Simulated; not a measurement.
# O_C (+2) in a 108-atom cell of SiC (P6_3mc), part 2 of 2

One charge state (+2) of a substitutional impurity in SiC (P6_3mc), run in a cell of 108 host atoms with 1 C taken out and 1 O put in.

Plane-wave PAW DFT, r2SCAN; relaxation and single points of a defect supercell at fixed charge in a uniform background.

So far: The starting structure; Relaxing the atoms, r2SCAN.

## 3. Single point

Level of this step: plane-wave PAW DFT, r2SCAN; single point of a charged defect supercell on the structure relaxed with r2SCAN; PAW set soft_1.

The relaxed structure is kept and the sampling changed to a 2×2×2 shifted mesh. This run also reports how far each state near the gap is spread.

The sampling is now a 2×2×2 shifted mesh.

Contents of qp2.point/input.yaml:

```yaml
crystal:
  checkpoint: "../qp2.relax.run"
  host: checkpoint
total_charge: 2
basis:
  ecutwfc: 500
  xc_grid: 2
hamiltonian:
  xc: r2scan
  pseudopotentials: { kind: paw, paw: { folder: soft_1 } }
kpoints:
  mp_grid: { grid: [2, 2, 2], shift: [0.5, 0.5, 0.5] }
scf:
  occupations: { method: fermi_dirac, width: 0.01 }
  max_iter: 80
output:
  forces: true
  eigenvalues: true
  charged_corrections:
    epsilon: [7.09, 7.09, 7.35]
    static_epsilon: [10.43, 10.43, 10.95]
    defect_position: [0.555556, 0.444444, 0.541528]
  eigenstates: { localisation: true }
  populations: true
checkpoint:
  read: "../qp2.relax.run"
  write: "../qp2.point.run"
  compress: false
  write_wavefunctions: false
  write_every: 100000
```

Started as:

```sh
> dft run input.yaml --threads 4 --pin off --max-ram 15073MiB --backend cpu --events-out ev --progress --plain --runs-dir out
```

Numbers of over 12 decimals in the logs are rounded to 6 here.

The log of the run:

```text
[...]
crystal.checkpoint: the structure is that of <dir>, a `relax` run, at its step 8: its result, under r2scan at a charge of 2 e; 108 atoms read, 0 with a starting moment; crystal.structure_sha256 for this input is
[...]
Crystal: 108 atoms, lattice volume = 1116.095 Å³
Basis set: ecut = 500 eV, 28399 PW (Γ), exchange–correlation on 144×144×240 points (8 copies of the dense FFT grid, shifted against one another)
Bands: 324, of which v1, the nominal top of the filled ones, is band 216 counted from 1 (215 counted from 0)
Symmetry: 1 space group operations
[...]
k-points: 4 of 8 (time reversal used)
[...]
SCF iter   7: F=-48469.068889 eV  HF=-48469.068889 eV  |F-HF|=2.63e-9  |Δ(HF+E_count)|=   7.67e-8  Δρ=9.04e-7  dr2=1.09e-8  dr2_τ=8.93e-10  ethr=2.31e-11  ⟨swp⟩=8.8  Hψ=5399  notcnv=0
SCF 1 converged in 7 iterations: F = -48469.068889 eV  dr2 = 1.09e-8
[...]
SCF converged after 7 iterations
Free energy (F): -48469.068889 eV
[...]
Internal energy: -48469.068889 eV  (E = F + TS)
E sigma→0 (E₀):  -48469.068889 eV
Fermi energy:    10.421248 eV
[...]
--- Forces (eV/Å), atoms counted from 1 ---
  atom   1  Si     0.04350010    -0.02296736     0.03330712
  atom   2  Si    -0.03636257     0.02265104     0.03446733
  [... 8 atoms left out ...]
  atom  11  C     -0.02897926     0.02005686    -0.01947463
  [... 33 atoms left out ...]
  atom  45  C     -0.03890993     0.06766892    -0.04242061
  [... 1 atom left out ...]
  atom  47  C     -0.02612590     0.04005613    -0.03826190
  [... 3 atoms left out ...]
  atom  51  Si     0.04745491    -0.02993846     0.05420032
  [... 1 atom left out ...]
  atom  53  Si    -0.00594991     0.00699035     0.00190079
  [... 3 atoms left out ...]
  atom  57  C     -0.02841039     0.01756164    -0.04963756
  [... 1 atom left out ...]
  atom  59  O      0.04619122    -0.02787122     0.02374597
  [... 29 atoms left out ...]
  atom  89  Si     0.04350141    -0.02533759     0.03566728
  [... 5 atoms left out ...]
  atom  95  C     -0.05607397    -0.00239513    -0.03613640
  [... 5 atoms left out ...]
  atom 101  Si    -0.00362242     0.00498154    -0.00391141
  [... 7 atoms left out ...]
  max |Σ_I F_I| component: 6.35e-2 eV/Å
[...]
F Makov-Payne    = n/a  (the rows are of the electrons' constant alone; dft place-levels tells what screens the charge)
[...]
--- Band table (eV) ---
[...]
[... further k-points left out ...]
--- Löwdin populations: 108 sites ---
  site symbol       q [e]
     0     Si      2.9184
     1     Si      2.9197
  [... 8 atoms left out ...]
    10      C      4.9600
  [... 33 atoms left out ...]
    44      C      4.9620
  [... 1 atom left out ...]
    46      C      4.9599
  [... 3 atoms left out ...]
    50     Si      2.8386
  [... 1 atom left out ...]
    52     Si      2.8280
  [... 3 atoms left out ...]
    56      C      4.9622
  [... 1 atom left out ...]
    58      O      6.6592
  [... 29 atoms left out ...]
    88     Si      2.8287
  [... 5 atoms left out ...]
    94      C      4.9600
  [... 5 atoms left out ...]
   100     Si      2.8279
  [... 7 atoms left out ...]
  spilling = 0.010092 (of n_electrons = 432.000000)
```

Elapsed: 82 s, on 4 threads of Intel Xeon Platinum 8488C (Sapphire Rapids), shared host; peak memory 8.1 GiB.

Reading the cycles: dr2 is the Hartree energy of the density residual (eV), the measure of convergence; HF is the Harris–Foulkes estimate of the energy, which meets the free energy F at convergence.

Under r2SCAN at a 2×2×2 shifted mesh the largest force component on this structure is 0.08 eV/Å.

From eigenstates.tsv, first k-point; energies on the run's zero. The participation number counts the atoms that a state is spread over, of 108; bands count from 0.

```tsv
spin	band	energy (eV)	occupation	participation	largest share on	share
both	210	8.736	2.00	65.6	C79	0.03
both	211	8.799	2.00	62.9	C94	0.03
both	212	8.911	2.00	70.0	C10	0.03
both	213	8.975	2.00	65.1	C24	0.04
both	214	9.045	2.00	62.3	C7	0.03
both	215	9.191	2.00	61.7	C12	0.03
both	216	11.595	0.00	32.3	Si51	0.07
both	217	12.199	0.00	72.6	Si89	0.03
both	218	12.521	0.00	81.0	Si16	0.02
both	219	12.604	0.00	77.4	Si40	0.02
both	220	12.663	0.00	88.2	Si101	0.03
```

Under r2SCAN at the first k-point of a 2×2×2 shifted mesh, the highest filled state is spread over 62 of 108 atoms, and the lowest empty one, 2.40 eV above it, is spread over 32 of 108 atoms.

Löwdin populations of the atoms near the centre, and their excess over far atoms of the same element, which can also hold differences between inequivalent host sites (the log counts sites from 0):

```tsv
atom	distance from the centre (Å)	electrons	excess
O59	0.02	6.659	-
Si89	1.99	2.829	-0.100
Si53	2.00	2.828	-0.101
Si101	2.01	2.828	-0.101
Si51	2.03	2.839	-0.090
C47	3.06	4.960	-0.007
C11	3.06	4.960	-0.007
C95	3.06	4.960	-0.007
```

From the caveats of place-levels on the r2SCAN run of this state at a 2×2×2 shifted mesh, each cut to its opening words:

- charge +2: it parts from the run at its places by a charge that spreads by about 2 Å along one vector (1.4 Å or more is wide), by its potential at epsilon [7.09, 7.09, [...]

## 4. Results

```
charge                                                                 : +2
total moment                                                           : none, the run has no spin polarisation
energy gained in the first finished relaxation of this state as set up : 5.36 eV, from the randomly displaced start
largest displacement from the ideal sites                              : 0.14 Å
neighbours of O59                                                      : Si 1.99, Si 1.99, Si 1.99, Si 2.05, C 3.05, C 3.06, C 3.06, C 3.06, C 3.06, C 3.06, C 3.06, C 3.07, C 3.07, C 3.07 Å
move of O59 off its site                                               : 0.02 Å
highest filled state at the first k-point                              : spread over 62 of 108 atoms
lowest empty state at the first k-point                                : 2.40 eV above it, spread over 32 of 108 atoms
```

What this shows: At charge +2 the cell relaxes by 5.36 eV from its start (a figure that depends in part on that start) in its first finished relaxation; after the last one (r2SCAN) atoms stand up to 0.14 Å from the ideal sites; at the first k-point the highest filled state is spread over 62 of 108 atoms and the lowest empty one lies 2.40 eV above it. place-levels (r2SCAN) holds charge +2 at 0 μB, and puts (+2/+1) at 1.58 eV above the valence top, with a gap of 2.37 eV. The energy fell by 5.356 eV from the randomly displaced start; against the sites as typed, Si51 ends farthest off, by 0.14 Å, once the mean shift is taken out. Against a neutral run at the same places, place-levels reads the difference in charge as wide (2.04 Å where it is widest against the cell, wide from 1.39 Å); the carrier so read can be that of either run. Limits: r2SCAN makes the gap too small and tends to spread out bound carriers.

[Logs are printed without paths, hosts, clocks, repeated set-up lines and the standing remarks that a program may print on its own settings, such as how far it seeks lower states.]

[Hosts, paths, dates, database ids (printed as entryN), source tags and the programs' standing remarks are cut or masked in the printed files.]

[A defect's name tells the site on which it was built; relaxed atoms can leave that site.]

[For some hosts the program warned that the k-mesh of the response run may be too coarse for force constants and the static dielectric constant; such warnings are not shown here.]
